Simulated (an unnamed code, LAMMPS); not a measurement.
**Site preference of As in place of Si in glassy 72SiO2-17Al2O3-6BaO-6ZnO (mol %) (116 atoms)**

At which site of glassy 72SiO2-17Al2O3-6BaO-6ZnO (mol %) (116 atoms) does As in place of Si cost least, and what about the site decides it?

Program: the unnamed code. Level of theory: Kohn-Sham DFT, PBE, PAW (set soft_2), plane waves. Results are calculated unless marked as measured.

### 1. The starting structure

The cell holds 116 atoms: 26 Si, 12 Al, 2 Ba, 2 Zn and 74 O. Its edges and angles: a = 11.985 Å, b = 11.985 Å, c = 11.985 Å, α = 90.0°, β = 90.0°, γ = 90.0°. 116 atoms (26 Si, 12 Al, 2 Ba, 2 Zn, 74 O) placed at random at 2.55 g/cm³, melted at 4000 K for 10 ps at fixed volume with the Morse and Coulomb pair potential with partial charges (Pedone, Malavasi, Menziani, Cormack and Segre, J. Phys. Chem. B 110, 11780 (2006)). Quenched from 4000 K to 300 K at 50 K/ps and fixed volume, held 5 ps.

What the set-up can't give: The quench rate of 50 K/ps far exceeds what a furnace or splat quench reaches, so expect more defects and frozen-in strain than in a real sample. The starting topology of bonds comes from the classical model, and needn't be the one that DFT or experiment would give. Sampling is at Γ alone, for a cell whose shortest periodic width is 12 Å. The levels lack spin–orbit coupling, which is large for the heavy elements here.

### 2. Single point at the start

A single point comes first, to see the forces before anything moves.

The input, input.yaml:

```yaml
crystal:
  lattice:
    - [11.9845, 0.0, 0.0]
    - [0.0, 11.9845, 0.0]
    - [0.0, 0.0, 11.9845]
  atoms:
    - { symbol: Si, position: [0.99701, 0.9165, 0.44574] }
    - { symbol: Si, position: [0.88065, 0.69947, 0.84175] }
    - { symbol: Si, position: [0.98647, 0.71687, 0.6188] }
    - { symbol: Si, position: [0.44285, 0.06802, 0.22741] }
    - { symbol: Si, position: [0.46705, 0.2406, 0.84384] }
    - { symbol: Si, position: [0.68476, 0.12272, 0.16137] }
    - { symbol: Si, position: [0.25624, 0.8285, 0.85748] }
    - { symbol: Si, position: [0.22371, 0.16328, 0.82763] }
    - { symbol: Si, position: [0.66527, 0.06978, 0.8926] }
    - { symbol: Si, position: [0.18642, 0.42067, 0.89332] }
    - { symbol: Si, position: [0.82049, 0.22459, 0.73429] }
    - { symbol: Si, position: [0.63975, 0.81215, 0.82651] }
    - { symbol: Si, position: [0.20712, 0.80414, 0.35953] }
    - { symbol: Si, position: [0.97101, 0.50212, 0.48338] }
    - { symbol: Si, position: [0.41202, 0.3999, 0.47773] }
    - { symbol: Si, position: [0.02247, 0.22332, 0.24233] }
    - { symbol: Si, position: [0.28598, 0.26953, 0.27504] }
    - { symbol: Si, position: [0.32808, 0.5268, 0.69397] }
    - { symbol: Si, position: [0.57492, 0.45924, 0.75872] }
    - { symbol: Si, position: [0.38729, 0.38165, 0.06075] }
    - { symbol: Si, position: [0.06165, 0.79928, 0.01321] }
    - { symbol: Si, position: [0.53337, 0.61854, 0.38812] }
    - { symbol: Si, position: [0.75873, 0.48452, 0.353] }
    - { symbol: Si, position: [0.76995, 0.01884, 0.37759] }
    - { symbol: Si, position: [0.23936, 0.76214, 0.62661] }
    - { symbol: Si, position: [0.81206, 0.44853, 0.88732] }
    - { symbol: Al, position: [0.39676, 0.58765, 0.1867] }
    - { symbol: Al, position: [0.1269, 0.56446, 0.28144] }
    - { symbol: Al, position: [0.45265, 0.78319, 0.01358] }
    - { symbol: Al, position: [0.25586, 0.62444, 0.00389] }
    - { symbol: Al, position: [0.44831, 0.82424, 0.25791] }
    - { symbol: Al, position: [0.28005, 0.99145, 0.02804] }
    - { symbol: Al, position: [0.65131, 0.3474, 0.55294] }
    - { symbol: Al, position: [0.0733, 0.95282, 0.20163] }
    - { symbol: Al, position: [0.8333, 0.35465, 0.13892] }
    - { symbol: Al, position: [0.00611, 0.44051, 0.07691] }
    - { symbol: Al, position: [0.05623, 0.12828, 0.6245] }
    - { symbol: Al, position: [0.85374, 0.26275, 0.46403] }
    - { symbol: Ba, position: [0.75817, 0.8439, 0.12128] }
    - { symbol: Ba, position: [0.33876, 0.10117, 0.53552] }
    - { symbol: Zn, position: [0.09761, 0.32126, 0.43843] }
    - { symbol: Zn, position: [0.61485, 0.84282, 0.54172] }
    - { symbol: O, position: [0.56249, 0.13655, 0.20656] }
    - { symbol: O, position: [0.47575, 0.67335, 0.2738] }
    - { symbol: O, position: [0.28171, 0.847, 0.72783] }
    - { symbol: O, position: [0.9739, 0.80636, 0.51319] }
    - { symbol: O, position: [0.5581, 0.14546, 0.87211] }
    - { symbol: O, position: [0.83753, 0.33511, 0.81966] }
    - { symbol: O, position: [0.87526, 0.56508, 0.84797] }
    - { symbol: O, position: [0.23884, 0.47533, 0.7803] }
    - { symbol: O, position: [0.03122, 0.09473, 0.20644] }
    - { symbol: O, position: [0.18697, 0.28439, 0.87537] }
    - { symbol: O, position: [0.13904, 0.69647, 0.04603] }
    - { symbol: O, position: [0.30793, 0.80957, 0.28082] }
    - { symbol: O, position: [0.52539, 0.3333, 0.76809] }
    - { symbol: O, position: [0.1534, 0.10789, 0.73198] }
    - { symbol: O, position: [0.655, 0.56997, 0.35963] }
    - { symbol: O, position: [0.45694, 0.96188, 0.30796] }
    - { symbol: O, position: [0.74709, 0.04096, 0.25196] }
    - { symbol: O, position: [0.93296, 0.17894, 0.68075] }
    - { symbol: O, position: [0.51392, 0.31662, 0.51012] }
    - { symbol: O, position: [0.63142, 0.46967, 0.63368] }
    - { symbol: O, position: [0.28901, 0.45991, 0.99133] }
    - { symbol: O, position: [0.76162, 0.13079, 0.81935] }
    - { symbol: O, position: [0.93994, 0.376, 0.52013] }
    - { symbol: O, position: [0.6809, 0.46738, 0.8448] }
    - { symbol: O, position: [0.31627, 0.33523, 0.38678] }
    - { symbol: O, position: [0.98963, 0.59452, 0.57174] }
    - { symbol: O, position: [0.08668, 0.46176, 0.95986] }
    - { symbol: O, position: [0.98177, 0.30971, 0.14417] }
    - { symbol: O, position: [0.13436, 0.69393, 0.3399] }
    - { symbol: O, position: [0.65015, 0.94131, 0.86312] }
    - { symbol: O, position: [0.91294, 0.73102, 0.72035] }
    - { symbol: O, position: [0.75678, 0.23551, 0.15244] }
    - { symbol: O, position: [0.18534, 0.94839, 0.12181] }
    - { symbol: O, position: [0.77794, 0.44445, 0.23108] }
    - { symbol: O, position: [0.86492, 0.5388, 0.4117] }
    - { symbol: O, position: [0.26133, 0.54471, 0.21934] }
    [... 32 atom lines left out ...]
    - { symbol: O, position: [0.02479, 0.01477, 0.53297] }
    - { symbol: O, position: [0.34231, 0.87654, 0.95084] }
    - { symbol: O, position: [0.46672, 0.46939, 0.12274] }
    - { symbol: O, position: [0.73663, 0.36852, 0.428] }
    - { symbol: O, position: [0.30317, 0.64312, 0.63693] }
    - { symbol: O, position: [0.54484, 0.76859, 0.90365] }
kpoints:
  mp_grid: { grid: [1, 1, 1] }
hamiltonian:
  xc: pbe
scf:
  occupations: { method: fixed }
output:
  forces: true
```

The run is started by

```
$ dft run input.yaml --threads 4 --pin off --max-ram 8192MiB --backend cpu --events-out ev --progress --plain --runs-dir out
```

Numbers of over 12 decimals in the logs are rounded to 6 here.

Log:

```text
[...]
Pseudopotentials: kind: paw
Pseudopotential: Si, paw, valence charge 4, recommended cutoff 420 eV (normal), Si.paw
Pseudopotential: Al, paw, valence charge 3, recommended cutoff 420 eV (normal), Al.paw
Pseudopotential: Ba, paw, valence charge 10, recommended cutoff 420 eV (normal), Ba.paw
Pseudopotential: Zn, paw, valence charge 12, recommended cutoff 420 eV (normal), Zn.paw
Pseudopotential: O, paw, valence charge 6, recommended cutoff 420 eV (normal), O.paw
[...]
Crystal: 116 atoms, lattice volume = 1721.313 Å³
Basis set: ecut = 420 eV, 33641 PW (Γ), exchange–correlation on 162×162×162 points (8 copies of the dense FFT grid, shifted against one another)
Bands: 430, of which v1, the nominal top of the filled ones, is band 314 counted from 1 (313 counted from 0)
Symmetry: 1 space group operations
Space group: P1 (ITA 1), of the structure as read, at distance tolerance 1.2e-4 Å
k-points: 1
[...]
Initial density: superposition of atomic densities (neutral atoms: chi_scale 0, normalization atom), corrected by the library's trained network
Initial wavefunctions: pseudopotential atomic-orbital guess
[...]
SCF iter   1: F=—  HF=-83629.672008 eV  |F-HF|=—  |Δ(HF+E_count)|=         —  Δρ=2.04e-3  dr2=8.23e-2  ethr=1.77e-3  ⟨swp⟩=6.0  Hψ=1518  notcnv=0  defer=113
preconditioner: auto → Resta (q_TF=auto, 2.306 Å⁻¹)  ε∞=3.1  [insulator: Δε(μ)=3.292 eV  Ē_g=15.528 eV  n_scr=364 (ndim 8)  ℏωp=22.4 eV  f_vac=0.202  ε∞_Penn≈3.1]
SCF iter   2: F=—  HF=-83629.681088 eV  |F-HF|=—  |Δ(HF+E_count)|=   9.08e-3  Δρ=1.08e-3  dr2=2.24e-2  ethr=1.31e-5  ⟨swp⟩=4.0  Hψ=755  notcnv=0  defer=114
SCF iter   3: F=—  HF=-83629.685419 eV  |F-HF|=—  |Δ(HF+E_count)|=   4.33e-3  Δρ=5.40e-4  dr2=6.32e-3  ethr=3.57e-6  ⟨swp⟩=4.0  Hψ=569  notcnv=0  defer=95
automatic band count: iteration 3 solves 411 bands in place of 430: the levels show a gap, and the empty bands left out lie too high to hold charge; the band table lists the bands solved (type scf.n_extra_bands for more)
SCF iter   4: F=—  HF=-83629.684888 eV  |F-HF|=—  |Δ(HF+E_count)|=   5.30e-4  Δρ=1.58e-4  dr2=5.08e-4  ethr=1.01e-6  ⟨swp⟩=3.0  Hψ=571  notcnv=0  defer=95
SCF iter   5: F=—  HF=-83629.684923 eV  |F-HF|=—  |Δ(HF+E_count)|=   3.51e-5  Δρ=9.47e-5  dr2=1.45e-4  ethr=8.10e-8  ⟨swp⟩=2.0  Hψ=573  notcnv=0  defer=95
SCF iter   6: F=—  HF=-83629.684922 eV  |F-HF|=—  |Δ(HF+E_count)|=   1.33e-6  Δρ=3.51e-5  dr2=1.79e-5  ethr=2.31e-8  ⟨swp⟩=2.0  Hψ=568  notcnv=0  defer=95
SCF iter   7: F=—  HF=-83629.688360 eV  |F-HF|=—  |Δ(HF+E_count)|=   3.44e-3  Δρ=1.49e-5  dr2=3.51e-6  ethr=2.85e-9  ⟨swp⟩=2.0  Hψ=724  notcnv=0  defer=95
SCF iter   8: F=—  HF=-83629.688361 eV  |F-HF|=—  |Δ(HF+E_count)|=   1.28e-6  Δρ=7.58e-6  dr2=9.58e-7  ethr=5.59e-10  ⟨swp⟩=2.0  Hψ=566  notcnv=0  defer=95
SCF iter   9: F=-83629.688361 eV  HF=-83629.688361 eV  |F-HF|=2.13e-8  |Δ(HF+E_count)|=   1.94e-7  Δρ=2.41e-6  dr2=9.84e-8  ethr=1.59e-11  ⟨swp⟩=3.0  Hψ=1543  notcnv=0
SCF 1 converged in 9 iterations: F = -83629.688361 eV  dr2 = 9.84e-8
[...]
SCF converged after 9 iterations
Free energy (F): -83629.688361 eV
Harris-Foulkes:  -83629.688361 eV  (|F-HF|=2.13e-8)
Internal energy: -83629.688361 eV  (E = F + TS)
E sigma→0 (E₀):  -83629.688361 eV
Fermi energy:    2.952753 eV
--- Per-component energies (eV) ---
[...]
Σ components = -83629.688361   (vs F -83629.688361, Δ=0.00e0)
--- Forces (eV/Å), atoms counted from 1 ---
  atom   1  Si     1.25020856     2.28267690     1.78044378
  atom   2  Si    -2.22774902    -0.68535751     2.00230215
  atom   3  Si     4.23853705     1.77939505    -3.54852154
  atom   4  Si    -0.07655241     1.00267624    -0.41846831
[...]
atom 116  O     -1.61566824    -1.63339064     1.62671522
  max |Σ_I F_I| component: 6.54e-5 eV/Å
```

Elapsed: 6.2 s, on 4 threads of AMD EPYC 9R45, shared host; peak memory 2.3 GiB.

The r.m.s. force at the start is 1.3 eV/Å.

### 3. Relaxation

The atoms are relaxed in the fixed cell, aiming at the force tolerance of the input.

The input, input.yaml:

```yaml
crystal:
  lattice:
    - [11.9845, 0.0, 0.0]
    - [0.0, 11.9845, 0.0]
    - [0.0, 0.0, 11.9845]
  atoms:
    [... the 116 atom lines of step 2 ...]
kpoints:
  mp_grid: { grid: [1, 1, 1] }
hamiltonian:
  xc: pbe
scf:
  occupations: { method: fixed }
output:
  forces: true
relax:
  f_tol: 0.05
  max_steps: 120
```

Log:

```text
[...]
Crystal: 116 atoms, lattice volume = 1721.313 Å³
Basis set: ecut = 420 eV, 33641 PW (Γ), exchange–correlation on 162×162×162 points (8 copies of the dense FFT grid, shifted against one another)
Bands: 430, of which v1, the nominal top of the filled ones, is band 314 counted from 1 (313 counted from 0)
Symmetry: 1 space group operations
[...]
k-points: 1
[...]
SCF iter   1: F=—  HF=-83629.672004 eV  |F-HF|=—  |Δ(HF+E_count)|=         —  Δρ=2.04e-3  dr2=8.23e-2  ethr=1.77e-3  ⟨swp⟩=6.0  Hψ=1518  notcnv=0  defer=113
[...]
SCF iter   6: F=-83629.688349 eV  HF=-83629.688360 eV  |F-HF|=1.11e-5  |Δ(HF+E_count)|=   7.65e-6  Δρ=3.53e-5  dr2=1.81e-5  ethr=9.95e-9  ⟨swp⟩=2.0  Hψ=1296  notcnv=0
SCF 1 converged in 6 iterations: F = -83629.688349 eV  dr2 = 1.81e-5
[...]
relax step   1: F+E_penalty+E_count = -83629.68834899 eV  Δ(F+E_penalty+E_count) = +0.000e0 eV  max|allowed force component| = 5.090e0 eV/Å  Δτ_max = 0.0000 Å  (6 SCF iters, dr2 threshold 6.25e-5 eV, accepted)
[... from here on, the SCF cycles and remarks between the steps are left out ...]
relax step   2: F+E_penalty+E_count = -83634.10906465 eV  Δ(F+E_penalty+E_count) = -4.421e0 eV  max|allowed force component| = 3.114e0 eV/Å  Δτ_max = 0.1949 Å  (7 SCF iters, dr2 threshold 1.00e-4 eV, accepted)
relax step   3: F+E_penalty+E_count = -83637.69665106 eV  Δ(F+E_penalty+E_count) = -3.588e0 eV  max|allowed force component| = 6.393e-1 eV/Å  Δτ_max = 0.1935 Å  (8 SCF iters, dr2 threshold 1.00e-4 eV, accepted)
relax step   4: F+E_penalty+E_count = -83638.03841204 eV  Δ(F+E_penalty+E_count) = -3.418e-1 eV  max|allowed force component| = 8.306e-1 eV/Å  Δτ_max = 0.2000 Å  (6 SCF iters, dr2 threshold 2.55e-5 eV, accepted)
relax step   5: F+E_penalty+E_count = -83638.29625622 eV  Δ(F+E_penalty+E_count) = -2.578e-1 eV  max|allowed force component| = 5.708e-1 eV/Å  Δτ_max = 0.1949 Å  (6 SCF iters, dr2 threshold 4.31e-5 eV, accepted)
relax step   6: F+E_penalty+E_count = -83638.48406898 eV  Δ(F+E_penalty+E_count) = -1.878e-1 eV  max|allowed force component| = 5.073e-1 eV/Å  Δτ_max = 0.2000 Å  (8 SCF iters, dr2 threshold 1.00e-4 eV, accepted)
relax step   7: F+E_penalty+E_count = -83638.57897345 eV  Δ(F+E_penalty+E_count) = -9.490e-2 eV  max|allowed force component| = 1.916e-1 eV/Å  Δτ_max = 0.0780 Å  (6 SCF iters, dr2 threshold 1.00e-4 eV, accepted)
relax step   8: F+E_penalty+E_count = -83638.66642534 eV  Δ(F+E_penalty+E_count) = -8.745e-2 eV  max|allowed force component| = 3.353e-1 eV/Å  Δτ_max = 0.2000 Å  (8 SCF iters, dr2 threshold 5.24e-6 eV, accepted)
relax step   9: F+E_penalty+E_count = -83638.69009693 eV  Δ(F+E_penalty+E_count) = -2.367e-2 eV  max|allowed force component| = 1.967e-1 eV/Å  Δτ_max = 0.0952 Å  (6 SCF iters, dr2 threshold 1.60e-5 eV, accepted)
relax step  10: F+E_penalty+E_count = -83638.70454701 eV  Δ(F+E_penalty+E_count) = -1.445e-2 eV  max|allowed force component| = 7.963e-2 eV/Å  Δτ_max = 0.0250 Å  (6 SCF iters, dr2 threshold 1.33e-5 eV, accepted)
relax step  11: F+E_penalty+E_count = -83638.73545311 eV  Δ(F+E_penalty+E_count) = -3.091e-2 eV  max|allowed force component| = 3.129e-1 eV/Å  Δτ_max = 0.2000 Å  (11 SCF iters, accepted)
relax step  12: F+E_penalty+E_count = -83638.75830975 eV  Δ(F+E_penalty+E_count) = -2.286e-2 eV  max|allowed force component| = 1.191e-1 eV/Å  Δτ_max = 0.1143 Å  (7 SCF iters, dr2 threshold 1.60e-5 eV, accepted)
relax step  13: F+E_penalty+E_count = -83638.82461829 eV  Δ(F+E_penalty+E_count) = -6.631e-2 eV  max|allowed force component| = 2.533e-1 eV/Å  Δτ_max = 0.2000 Å  (10 SCF iters, accepted)
relax step  14: F+E_penalty+E_count = -83638.91921644 eV  Δ(F+E_penalty+E_count) = -9.460e-2 eV  max|allowed force component| = 3.439e-1 eV/Å  Δτ_max = 0.1919 Å  (7 SCF iters, dr2 threshold 9.29e-6 eV, accepted)
relax step  15: F+E_penalty+E_count = -83638.92130166 eV  Δ(F+E_penalty+E_count) = -2.085e-3 eV  max|allowed force component| = 9.277e-1 eV/Å  Δτ_max = 0.1956 Å  (6 SCF iters, dr2 threshold 1.00e-4 eV, accepted)
relax step  16: F+E_penalty+E_count = -83639.05203244 eV  Δ(F+E_penalty+E_count) = -1.307e-1 eV  max|allowed force component| = 7.465e-1 eV/Å  Δτ_max = 0.2000 Å  (7 SCF iters, dr2 threshold 1.00e-4 eV, accepted)
relax step  17: F+E_penalty+E_count = -83639.11006615 eV  Δ(F+E_penalty+E_count) = -5.803e-2 eV  max|allowed force component| = 3.631e-1 eV/Å  Δτ_max = 0.1945 Å  (6 SCF iters, dr2 threshold 1.00e-4 eV, accepted)
relax step  18: F+E_penalty+E_count = -83639.09840494 eV  Δ(F+E_penalty+E_count) = +1.166e-2 eV  max|allowed force component| = 6.313e-1 eV/Å  Δτ_max = 0.2000 Å  (7 SCF iters, dr2 threshold 3.12e-5 eV, rejected (line search))
relax step  19: F+E_penalty+E_count = -83639.16723920 eV  Δ(F+E_penalty+E_count) = -5.717e-2 eV  max|allowed force component| = 2.581e-1 eV/Å  Δτ_max = 0.0966 Å  (10 SCF iters, accepted)
relax step  20: F+E_penalty+E_count = -83639.19247397 eV  Δ(F+E_penalty+E_count) = -2.523e-2 eV  max|allowed force component| = 7.091e-2 eV/Å  Δτ_max = 0.1000 Å  (6 SCF iters, dr2 threshold 1.58e-5 eV, accepted)
relax step  21: F+E_penalty+E_count = -83639.19872174 eV  Δ(F+E_penalty+E_count) = -6.248e-3 eV  max|allowed force component| = 9.542e-2 eV/Å  Δτ_max = 0.1500 Å  (9 SCF iters, accepted)
relax step  22: F+E_penalty+E_count = -83639.20512540 eV  Δ(F+E_penalty+E_count) = -6.404e-3 eV  max|allowed force component| = 4.704e-2 eV/Å  Δτ_max = 0.0398 Å  (8 SCF iters, accepted)
SCF converged after 8 iterations
Free energy (F): -83639.205125 eV
[...]
Internal energy: -83639.205125 eV  (E = F + TS)
E sigma→0 (E₀):  -83639.205125 eV
Fermi energy:    2.895188 eV
[...]
Σ components = -83639.205125   (vs F -83639.205125, Δ=0.00e0)
--- Forces (eV/Å), atoms counted from 1 ---
  atom   1  Si     0.00154624     0.00385172    -0.00164797
  atom   2  Si    -0.01858347    -0.00249668    -0.01109216
  atom   3  Si     0.00123819    -0.00099320    -0.00502355
  atom   4  Si    -0.00042269    -0.00294496     0.00472566
[...]
atom 116  O     -0.00431650    -0.00488020    -0.02859404
  max |Σ_I F_I| component: 9.56e-5 eV/Å
--- Relaxed structure (22 steps of the walk, 21 accepted, 0 SCFs on fresh bases) ---
  F+E_penalty+E_count = -83639.20512540 eV   max|allowed force component| = 4.704e-2 eV/Å
  atoms:
    - { symbol: Si, position: [1.005562, 0.920913, 0.453611] }
    - { symbol: Si, position: [0.859930, 0.700984, 0.833997] }
    - { symbol: Si, position: [0.988695, 0.714122, 0.612854] }
    - { symbol: Si, position: [0.448881, 0.070961, 0.239153] }
[...]
- { symbol: O, position: [0.542415, 0.806229, 0.913013] }
```

Elapsed: 1.8 min, on 4 threads; peak memory 2.2 GiB.

The relaxation converged after 22 steps, 9.52 eV below its start, with a largest force component of 0.047 eV/Å.

(Continued in part 2 of 3.)

[Logs are printed without paths, hosts, clocks, repeated set-up lines and the standing remarks that a program may print on its own settings, such as how far it seeks lower states.]

[Hosts, paths, dates, database ids (printed as entryN), source tags and the programs' standing remarks are cut or masked in the printed files.]
